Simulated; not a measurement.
# Collinear magnetic orders of hypothetical GdGe2Os2

Wanted: the moments of hypothetical GdGe2Os2 and the energy of each order that was tried.

Main program and level: unnamed code; PBE with U = 6 eV on Gd f; plane-wave spin-polarised DFT, collinear, default PAW files, relaxation of atoms and cell.

**1. Set-up**

The structure is tetragonal, space group I4/mmm (No. 139). The conventional cell has a = 4.019 Å, b = 4.019 Å, c = 10.186 Å, α = 90.00°, β = 90.00°, γ = 90.00°. Nearest to Gd lie 8 Ge at 3.13 Å and 8 Os at 3.24 Å. Os has 4 Ge at 2.36 Å and 4 Os at 2.84 Å and 4 Gd at 3.24 Å nearest. Nearest to Ge lie 4 Os at 2.36 Å and 1 Ge at 2.60 Å and 4 Gd at 3.13 Å. invented: HoFe2Si2 (I4/mmm) with Ge for Si, Os for Fe, Gd for Ho. Farther neighbours are not listed.

**2. A first, coarse relaxation**

Lattice and positions are set free, within the symmetry that the program keeps.

File input.yaml:

```yaml
crystal:
  lattice:
    - [-2.009577, 2.009577, 5.092777]
    - [2.009577, -2.009577, 5.092777]
    - [2.009577, 2.009577, -5.092777]
  atoms:
    - { symbol: Gd, position: [0.0, 0.0, 0.0], spin: 7.0 }
    - { symbol: Os, position: [0.25, 0.75, 0.5] }
    - { symbol: Os, position: [0.75, 0.25, 0.5] }
    - { symbol: Ge, position: [0.62783565, 0.62783565, 0.0] }
    - { symbol: Ge, position: [0.37216435, 0.37216435, 0.0] }
magnetization:
  spin_polarized: true
kpoints:
  mp_grid: { grid: [10, 10, 10] }
hamiltonian:
  xc: pbe
  hubbard: { sites: [{ species: Gd, l: f, u_eff: 6.0 }] }
scf:
  occupations: { method: fermi_dirac, width: 0.05 }
  lower_state_search: "off"
relax:
  adjacent_minimum: "off"
  f_tol: 0.05
  max_steps: 40
  cell: { stress_tol: 0.5 }
```

Started as:

```console
dft run input.yaml --threads 2 --pin off --max-ram 5120MiB --backend cpu --events-out ev --progress --plain --runs-dir out
```

Numbers of over 12 decimals in the logs are rounded to 6 here.

The log of the run:

```text
basis.fft_grid_basis auto: the FFT boxes are laid along the combinations [[1, 0, 1], [0, 1, 1], [0, 0, 1]] of the cell's own vectors, 4.019, 4.019 and 5.832 Å long. The dense box has 27×27×40 points. Along the cell's own vectors, as sized, it would have 40×40×40, 2.19 times as many. Of the 16 symmetry operations that the crystal satisfies within crystal.symmetry.tolerance (time reversal apart; of a slab, those that k [...]
Gd: projections on atomic orbitals take those of the free atom [Kr 4d10] 4f7 5s2 5p6 5d1 6s2, of charge +0.00 (hamiltonian.pseudopotentials.projection_atoms); the dataset's partial waves leave at most 2.5e-4 of an orbital's norm unspanned inside its sphere
Os: projections on atomic orbitals take those of the free atom [Kr 4d10 4f14] 5s2 5p6 5d6 6s2, of charge +0.00 (hamiltonian.pseudopotentials.projection_atoms); the dataset's partial waves leave at most 7.8e-5 of an orbital's norm unspanned inside its sphere
Ge: projections on atomic orbitals take those of the free atom [Ar] 3d10 4s2 4p2, of charge +0.00 (hamiltonian.pseudopotentials.projection_atoms); the dataset's partial waves leave at most 1.2e-6 of an orbital's norm unspanned inside its sphere
Engine: dft, aarch64-unknown-linux-gnu
Pseudopotentials: kind: paw
Pseudopotential: Gd, paw, valence charge 18, recommended cutoff 420 eV (normal), Gd.paw
Pseudopotential: Os, paw, valence charge 16, recommended cutoff 420 eV (normal), Os.paw
Pseudopotential: Ge, paw, valence charge 14, recommended cutoff 420 eV (normal), Ge.paw
Functional definition: PBE
  parameter kappa = 0.804
  parameter beta = 0.066725
  exchange = pbe_x(kappa = kappa, mu = beta*pi^2/3)
  correlation = pbe_c(beta = beta)
Crystal: 5 atoms, lattice volume = 82.267 Å³
Basis set: ecut = 420 eV, 1621 PW (Γ), FFT grids on a1+a3, a2+a3, a3, exchange–correlation on 54×54×80 points (8 copies of the dense FFT grid, shifted against one another)
Bands: 51, of which v1, the nominal top of the filled ones, is band 39 counted from 1 (38 counted from 0)
Symmetry: 16 space group operations
Space group: I4/mmm (ITA 139), of the structure as read, at distance tolerance 4.3e-5 Å
Magnetic group: BNS 139.531 (UNI 1191), of the structure as read, at distance tolerance 4.3e-5 Å
k-points: 102 of 1000
Non-local potential: Gd, projectors of the file, l = 0: 3, l = 1: 2, l = 2: 2, l = 3: 3
Non-local potential: Os, projectors of the file, l = 0: 3, l = 1: 2, l = 2: 2, l = 3: 1
Non-local potential: Ge, projectors of the file, l = 0: 2, l = 1: 2, l = 2: 3, l = 3: 1
PAW form: soft (Blöchl's): semilocal exchange-correlation on the pseudo side does not see the compensation charge
PAW one-centre angular grid: Gd, 590 points (default); XC on 64 Gauss nodes
PAW one-centre angular grid: Os, 590 points (default); XC on 64 Gauss nodes
PAW one-centre angular grid: Ge, 590 points (default); XC on 64 Gauss nodes
Initial density: superposition of atomic densities (chi_scale 0.1, normalization cell, long waves kept (reshape's long-wave potential 0.00 eV rms))
Starting moments: Σ|m| = 7 μB on 1 of 5 sites
Initial wavefunctions: pseudopotential atomic-orbital guess
Functional: x = pbe(κ = 0.804, μ = 0.219515), c = pbe(β = 0.066725)
SCF iter   1: F=—  HF=-40689.639413 eV  |F-HF|=—  |Δ(HF+E_count)|=         —  Δρ=1.84e-1 (↑1.60e-1 ↓1.84e-1)  dr2=2.77e0  dr2_m=2.18e1  M=7.434 μB ∫|m|=7.725 μB  β_m=1.00  ethr=3.10e-3  ⟨swp⟩=6.1  Hψ=34628  notcnv=0  defer=3
preconditioner: auto → Kerker (q_TF=auto, 2.704 Å⁻¹)  [metal: Δε(μ)=0.003 eV  Ē_g=15.220 eV  σ=0.050 eV  W_gap=0.01  n_scr=32 (ndim 8)  ℏωp=31.7 eV  f_vac=0.000  D(μ)=3.01/eV (n_scr^D=32)]
spin=Collinear: Kerker preconditioning applied to the charge; magnetization (m = ρ↑ − ρ↓) channel mixes plain (no charge-response kernel on spin).
[...]
relax step   2: F+E_penalty+E_count = -40692.90772194 eV  Δ(F+E_penalty+E_count) = -7.618e-1 eV  max|allowed force component| = 1.761e-2 eV/Å  Δτ_max = 0.0215 Å  P = -1.088 GPa  Ω = 91.858 Å³  energy of the carried Pulay correction = -3.828e-3 eV  (8 SCF iters, dr2 threshold 5.00e-7 eV, accepted)
[...]
relax step   4: F+E_penalty+E_count = -40692.93312868 eV  Δ(F+E_penalty+E_count) = -1.227e-3 eV  max|allowed force component| = 1.135e-2 eV/Å  Δτ_max = 0.0076 Å  P = -0.141 GPa  Ω = 91.287 Å³  energy of the carried Pulay correction = -3.612e-3 eV  (6 SCF iters, dr2 threshold 5.00e-7 eV, accepted)
[...]
relax step   5: F+E_penalty+E_count = -40692.93852111 eV  Δ(F+E_penalty+E_count) = -5.392e-3 eV  max|allowed force component| = 1.208e-2 eV/Å  Δτ_max = 0.0000 Å  P = -0.063 GPa  Ω = 91.287 Å³  stress off target by 2.12e-1 GPa  SCF on the basis re-selected at this cell (its energy is not comparable with the rows above)  (7 SCF iters)
basis re-selected at this cell: Δ(F+E_penalty+E_count) = -5.392e-3 eV, ΔP = +0.079 GPa vs the last step (what re-selecting the basis moved, of the pressure what is left beyond the Pulay correction that the steps carried, after the strain that the cell walked since its last selection, with what the two solves' SCF thresholds leave and, on support functions, any second-order correction that the steps lacked; it is no measure of the basis error at this ecutwfc). The dense FFT grid was sized anew with the basis: this SCF ran on 30×30×40 points, the steps before it on 27×27×40, so part of this shift can come from that change (see relax.cell in the input reference). [rest of the remark cut]
SCF converged after 7 iterations
Magnetization: 7.1923 μB (42.5962 up, 35.4038 down)
Absolute magnetization: 7.3489 μB (∫|ρ↑−ρ↓|, with the PAW one-centre terms)
Spin contamination: 0.0492 ħ² per cell (⟨S²⟩ above its minimum at these occupations)
Per-site moments (μB) at R_I (Å): [(7.117854, 1.347615), (-0.022190, 1.016299), (-0.022190, 1.016299), (-0.00710072, 1.016299), (-0.00710072, 1.016299)]
Free energy (F): -40692.938521 eV
Harris-Foulkes:  -40692.938521 eV  (|F-HF|=2.29e-9)
Internal energy: -40692.915424 eV  (E = F + TS)
E sigma→0 (E₀):  -40692.926973 eV
Entropy (-TS):   -0.023097 eV (-4.619 meV/atom)
Fermi energy:    16.736654 eV
--- Per-component energies (eV) ---
  E_band       = -431.961154
  E_kinetic    = 1759.774918
  E_local      = -8317.051424  (includes V_loc(G=0)·N_el)
  E_nonlocal   = 1121.071516
  E_hartree    = 3565.973677
  E_xc         = -921.122273
  E_vxc        = -954.675326  (∫ρ·V_xc dr)
  E_hubbard    = 0.083072  (on-site DFT+U / exact-exchange correction)
  E_vhub       = -20.897965  (the Hubbard potential's part of the band-sum identity)
  E_paw        = -28514.354216  (= ΣΔE_a)
  E_vpaw       = -1152.133684  (= ΣTr[D̂ρ^β])
  E_aug_tail   = 0.000524  (compensation charges beyond the density's cutoff)
  E_ewald      = -9387.291217
  E_smearing   = -0.023097  (= −TS)
  E_closure    = 0.000000  (closes the sum)
  Σ components = -40692.938521   (vs F -40692.938521, Δ=0.00e0)
--- Forces (eV/Å), atoms counted from 1 ---
  atom   1  Gd     0.00000000     0.00000000    -0.00000000
  atom   2  Os     0.00000000    -0.00000000     0.00000000
  atom   3  Os     0.00000000    -0.00000000     0.00000000
  atom   4  Ge    -0.00000000     0.00000000     0.01208475
  atom   5  Ge    -0.00000000     0.00000000    -0.01208475
  max |Σ_I F_I| component: 1.04e-17 eV/Å
--- Stress (GPa, compression-positive) ---
        0.012136       0.000000       0.000000
        0.000000       0.012136      -0.000000
        0.000000       0.000000      -0.212055
  P = ⅓ Tr σ = -0.0626 GPa (-0.626 kbar)
Occupation matrices written to <dir>
--- Relaxed structure (4 steps of the walk, 4 accepted, 1 SCFs on fresh bases) ---
  F+E_penalty+E_count = -40692.93852111 eV   max|allowed force component| = 1.208e-2 eV/Å   (the final SCF, on the basis selected at the relaxed cell)
  cell:  # Å, volume = 91.2873 Å³
    - [-2.125408, 2.125408, 5.052027]
    - [2.125408, -2.125408, 5.052027]
    - [2.125408, 2.125408, -5.052027]
  atoms:
    - { symbol: Gd, position: [1.2773410331756183e-19, 1.2773410331756183e-19, 0] }
    - { symbol: Os, position: [0.25, 0.75, 0.5] }
    - { symbol: Os, position: [0.75, 0.25, 0.5] }
    - { symbol: Ge, position: [0.626674, 0.626674, 0] }
    - { symbol: Ge, position: [0.373326, 0.373326, 0] }
```

Elapsed: 2.1 min, on 2 threads of Arm Neoverse V2, shared host; peak memory 1.2 GiB; 4.1 min of CPU time.

Relaxation path:

```
step  energy less that of the first step (eV)  largest force component (eV/Å)  pressure (GPa)  volume (Å³)
   1                                   0.0000                          2.2930           24.72        82.27
   2                                  -0.7618                          0.0176           -1.09        91.86
   3                                  -0.7860                          0.0910           -0.03        91.11
   4                                  -0.7872                          0.0113           -0.14        91.29
  5*                                  -0.7926                          0.0121           -0.06        91.29
```

Relaxation steps marked * repeat the geometry before them on a plane-wave basis chosen anew for their cell, so energy and pressure can jump there.

The run keeps the 16 symmetry operations that it works with, so distortions that break them were not tested.

```csv
"conventional cell, symmetrised",before,after,change
a (Å),4.019,4.251,+5.8 %
b (Å),4.019,4.251,+5.8 %
c (Å),10.186,10.104,-0.8 %
volume (Å³/atom),16.45,18.26,+11.0 %
```

The atoms that moved most (Å, as changes of fractional coordinates times the final cell):

| atom | dx | dy | dz | length |
| --- | --- | --- | --- | --- |
| Ge4 | 0.000 | 0.000 | -0.012 | 0.012 |
| Ge5 | 0.000 | 0.000 | 0.012 | 0.012 |

Final coordinates:

```xyz
5
Lattice="-2.1254 2.1254 5.0520 2.1254 -2.1254 5.0520 2.1254 2.1254 -5.0520" Properties=species:S:1:pos:R:3 pbc="T T T"
Gd    0.0000    0.0000    0.0000
Os    2.1254    0.0000    2.5260
Os    0.0000    2.1254    2.5260
Ge    0.0000    0.0000    6.3320
Ge    0.0000    0.0000    3.7721
```

The relaxation ends with a largest force component of 0.012 eV/Å and a pressure of -0.06 GPa.

**3. Relaxing the structure**

This relaxation starts from the cell in which the run before ended, with a plane-wave basis chosen for that cell.

input.yaml, the sections that differ from step 2:

```yaml
crystal:
  lattice:
    - [-2.12540783, 2.12540783, 5.05202718]
    - [2.12540783, -2.12540783, 5.05202718]
    - [2.12540783, 2.12540783, -5.05202718]
  atoms:
    - { symbol: Gd, position: [0.0, 0.0, 0.0], spin: 7.0 }
    - { symbol: Os, position: [0.25, 0.75, 0.5] }
    - { symbol: Os, position: [0.75, 0.25, 0.5] }
    - { symbol: Ge, position: [0.6266745, 0.6266745, 0.0] }
    - { symbol: Ge, position: [0.3733255, 0.3733255, 0.0] }
kpoints:
  mp_grid: { grid: [14, 14, 14] }
relax:
  adjacent_minimum: "off"
  f_tol: 0.01
  max_steps: 60
  cell: {}
# magnetization, hamiltonian, scf: as in step 2
```

The log of the run:

```text
[...]
Crystal: 5 atoms, lattice volume = 91.287 Å³
Basis set: ecut = 420 eV, 1753 PW (Γ), exchange–correlation on 80×80×80 points (8 copies of the dense FFT grid, shifted against one another)
Bands: 51, of which v1, the nominal top of the filled ones, is band 39 counted from 1 (38 counted from 0)
Symmetry: 16 space group operations
[...]
k-points: 244 of 2744
[...]
Starting moments: Σ|m| = 7 μB on 1 of 5 sites
[...]
SCF iter   1: F=—  HF=-40690.428229 eV  |F-HF|=—  |Δ(HF+E_count)|=         —  Δρ=1.74e-1 (↑1.53e-1 ↓1.74e-1)  dr2=2.64e0  dr2_m=2.19e1  M=7.479 μB ∫|m|=7.794 μB  β_m=1.00  ethr=3.10e-3  ⟨swp⟩=6.2  Hψ=81519  notcnv=0  defer=4
[...]
SCF iter  15: F=-40692.937159 eV  HF=-40692.937159 eV  |F-HF|=4.71e-8  |Δ(HF+E_count)|=   3.27e-7  Δρ=7.00e-6 (↑7.00e-6 ↓3.62e-6)  dr2=9.18e-8  dr2_m=1.48e-8  M=7.177 μB ∫|m|=7.351 μB  ethr=1.28e-10  ⟨swp⟩=4.8  Hψ=86485  notcnv=0
SCF 1 converged in 15 iterations: F = -40692.937159 eV  dr2 = 9.18e-8
[...]
relax step   1: F+E_penalty+E_count = -40692.93715940 eV  Δ(F+E_penalty+E_count) = +0.000e0 eV  max|allowed force component| = 1.040e-2 eV/Å  Δτ_max = 0.0000 Å  P = -0.051 GPa  Ω = 91.287 Å³  (15 SCF iters, dr2 threshold 1.00e-7 eV, accepted)
[...]
relax step   2: F+E_penalty+E_count = -40692.93730457 eV  Δ(F+E_penalty+E_count) = -1.452e-4 eV  max|allowed force component| = 5.267e-3 eV/Å  Δτ_max = 0.0014 Å  P = +0.008 GPa  Ω = 91.267 Å³  energy of the carried Pulay correction = +7.055e-6 eV  (6 SCF iters, dr2 threshold 1.07e-7 eV, accepted)
[...]
relax step   3: F+E_penalty+E_count = -40692.93730183 eV  Δ(F+E_penalty+E_count) = +2.742e-6 eV  max|allowed force component| = 5.225e-3 eV/Å  Δτ_max = 0.0000 Å  P = +0.008 GPa  Ω = 91.267 Å³  stress off target by 1.15e-2 GPa  SCF on the basis re-selected at this cell (its energy is not comparable with the rows above)  (6 SCF iters)
basis re-selected at this cell: Δ(F+E_penalty+E_count) = +2.742e-6 eV, ΔP = -0.000 GPa vs the last step (what re-selecting the basis moved, of the pressure what is left beyond the Pulay correction that the steps carried, after the strain that the cell walked since its last selection, with what the two solves' SCF thresholds leave and, on support functions, any second-order correction that the steps lacked; it is no m [...]
SCF converged after 6 iterations
Magnetization: 7.1775 μB (42.5888 up, 35.4112 down)
Absolute magnetization: 7.3498 μB (∫|ρ↑−ρ↓|, with the PAW one-centre terms)
[...]
Per-site moments (μB) at R_I (Å): [(7.116141, 1.348350), (-0.026209, 1.016127), (-0.026209, 1.016127), (-0.00698415, 1.016127), (-0.00698415, 1.016127)]
Free energy (F): -40692.937302 eV
[...]
Internal energy: -40692.912975 eV  (E = F + TS)
E sigma→0 (E₀):  -40692.925138 eV
Entropy (-TS):   -0.024327 eV (-4.865 meV/atom)
Fermi energy:    16.739181 eV
[...]
--- Forces (eV/Å), atoms counted from 1 ---
  atom   1  Gd    -0.00000000    -0.00000000    -0.00000000
  atom   2  Os    -0.00000000    -0.00000000     0.00000000
  atom   3  Os     0.00000000    -0.00000000     0.00000000
  atom   4  Ge     0.00000000    -0.00000000     0.00522460
  atom   5  Ge     0.00000000    -0.00000000    -0.00522460
  max |Σ_I F_I| component: 3.25e-17 eV/Å
--- Stress (GPa, compression-positive) ---
        0.011475      -0.000000      -0.000000
       -0.000000       0.011475       0.000000
       -0.000000       0.000000       0.002419
  P = ⅓ Tr σ = 0.0085 GPa (0.085 kbar)
Occupation matrices written to <dir>
--- Relaxed structure (2 steps of the walk, 2 accepted, 1 SCFs on fresh bases) ---
[...]
cell:  # Å, volume = 91.2668 Å³
    - [-2.127023, 2.127023, 5.043225]
    - [2.127023, -2.127023, 5.043225]
    - [2.127023, 2.127023, -5.043225]
  atoms:
    - { symbol: Gd, position: [0, 0, 0] }
    - { symbol: Os, position: [0.250000, 0.750000, 0.500000] }
    - { symbol: Os, position: [0.750000, 0.250000, 0.500000] }
    - { symbol: Ge, position: [0.626815, 0.626815, 0] }
    - { symbol: Ge, position: [0.373185, 0.373185, 0] }
```

Wall time 3.5 min (2 threads); peak memory 2.3 GiB; 6.8 min of CPU time.

The steps of the relaxation:

| step | energy less that of the first step (eV) | largest force component (eV/Å) | pressure (GPa) | volume (Å³) |
| --- | --- | --- | --- | --- |
| 1 | 0.0000 | 0.0104 | -0.05 | 91.29 |
| 2 | -0.0001 | 0.0053 | 0.01 | 91.27 |
| 3* | -0.0001 | 0.0052 | 0.01 | 91.27 |

Relaxation steps marked * repeat the geometry before them on a plane-wave basis chosen anew for their cell, so energy and pressure can jump there.

The run keeps the 16 symmetry operations that it works with, so distortions that break them were not tested.

```
conventional cell, symmetrised  before   after  change
                         a (Å)   4.251   4.254  +0.1 %
                         b (Å)   4.251   4.254  +0.1 %
                         c (Å)  10.104  10.086  -0.2 %
              volume (Å³/atom)   18.26   18.25  -0.0 %
```

The relaxed structure:

```xyz
5
Lattice="-2.1270 2.1270 5.0432 2.1270 -2.1270 5.0432 2.1270 2.1270 -5.0432" Properties=species:S:1:pos:R:3 pbc="T T T"
Gd    0.0000    0.0000    0.0000
Os    2.1270    0.0000    2.5216
Os    0.0000    2.1270    2.5216
Ge    0.0000    0.0000    6.3223
Ge    0.0000    0.0000    3.7641
```

The cell shrank by 0.0 % in volume.

**4. Order 1, typed as ferro +**

The density is converged from the given moments; the state reached depends on that start.

All moments start parallel, the simplest order.

input.yaml, the sections that differ from step 3:

```yaml
crystal:
  lattice:
    - [-2.12702343, 2.12702343, 5.04322501]
    - [2.12702343, -2.12702343, 5.04322501]
    - [2.12702343, 2.12702343, -5.04322501]
  atoms:
    - { symbol: Gd, position: [0.0, 0.0, 0.0], spin: 7.0 }
    - { symbol: Os, position: [0.25, 0.75, 0.5] }
    - { symbol: Os, position: [0.75, 0.25, 0.5] }
    - { symbol: Ge, position: [0.62681486, 0.62681486, 0.0] }
    - { symbol: Ge, position: [0.37318514, 0.37318514, 0.0] }
checkpoint:
  write: ground.run
  compress: false
  write_wavefunctions: false
  write_every: 100000
# magnetization, kpoints, hamiltonian, scf: as in step 3
# relax: removed
```

The log of the run:

```text
[...]
Crystal: 5 atoms, lattice volume = 91.267 Å³
Basis set: ecut = 420 eV, 1753 PW (Γ)
Bands: 51, of which v1, the nominal top of the filled ones, is band 39 counted from 1 (38 counted from 0)
Symmetry: 16 space group operations
[...]
k-points: 244 of 2744
[...]
Starting moments: Σ|m| = 7 μB on 1 of 5 sites
[...]
SCF iter   1: F=—  HF=-40690.427105 eV  |F-HF|=—  |Δ(HF+E_count)|=         —  Δρ=1.74e-1 (↑1.53e-1 ↓1.74e-1)  dr2=2.62e0  dr2_m=2.19e1  M=7.479 μB ∫|m|=7.794 μB  β_m=1.00  ethr=3.10e-3  ⟨swp⟩=6.2  Hψ=81569  notcnv=0  defer=5
[...]
SCF iter  16: F=-40692.937277 eV  HF=-40692.937277 eV  |F-HF|=5.24e-10  |Δ(HF+E_count)|=   4.01e-8  Δρ=1.25e-6 (↑7.99e-7 ↓1.25e-6)  dr2=1.15e-9  dr2_m=6.02e-10  M=7.178 μB ∫|m|=7.350 μB  ethr=1.20e-10  ⟨swp⟩=1.0  Hψ=67117  notcnv=0
SCF 1 converged in 16 iterations: F = -40692.937277 eV  dr2 = 1.15e-9
[...]
SCF converged after 16 iterations
an eigenvalue changed by more than its tolerance at an iteration that met the thresholds in force, so the SCF went on 1 time: the last check found none over its tolerance
Magnetization: 7.1775 μB (42.5888 up, 35.4112 down)
Absolute magnetization: 7.3499 μB (∫|ρ↑−ρ↓|, with the PAW one-centre terms)
[...]
Per-site moments (μB) at R_I (Å): [(7.116155, 1.348350), (-0.026223, 1.016127), (-0.026223, 1.016127), (-0.00698416, 1.016127), (-0.00698416, 1.016127)]
Free energy (F): -40692.937277 eV
[...]
Internal energy: -40692.912951 eV  (E = F + TS)
E sigma→0 (E₀):  -40692.925114 eV
Entropy (-TS):   -0.024327 eV (-4.865 meV/atom)
Fermi energy:    16.739187 eV
[...]
Occupation matrices written to <dir>
```

The job ended after 1.8 min (2 threads; peak memory 1.9 GiB).

In the SCF lines HF is the Harris–Foulkes energy and dr2 the Hartree energy of the density residual, in eV; the loop may stop once dr2 is under the threshold and the program's other checks hold. Hψ counts applications of the Hamiltonian.

Site moment by atom:

```
atom  site moment (μB)
 Gd1              7.12
 Os2             -0.03
 Os3             -0.03
 Ge4             -0.01
 Ge5             -0.01
```

The run ends ferromagnetic, with moments up to 7.12 μB.

(Continued in part 2 of 2.)

[Logs and program files are shortened in this print: banners, set-up blocks, solver, clock and traceback lines can be left out without a mark of their own.]

[Logs are printed without paths, hosts, clocks, repeated set-up lines and the standing remarks that a program may print on its own settings, such as how far it seeks lower states.]

[Hosts, paths, dates, database ids (printed as entryN), source tags and the programs' standing remarks are cut or masked in the printed files.]

[Where a cell is said to come from a database of computed structures, the database is the Materials Project.]
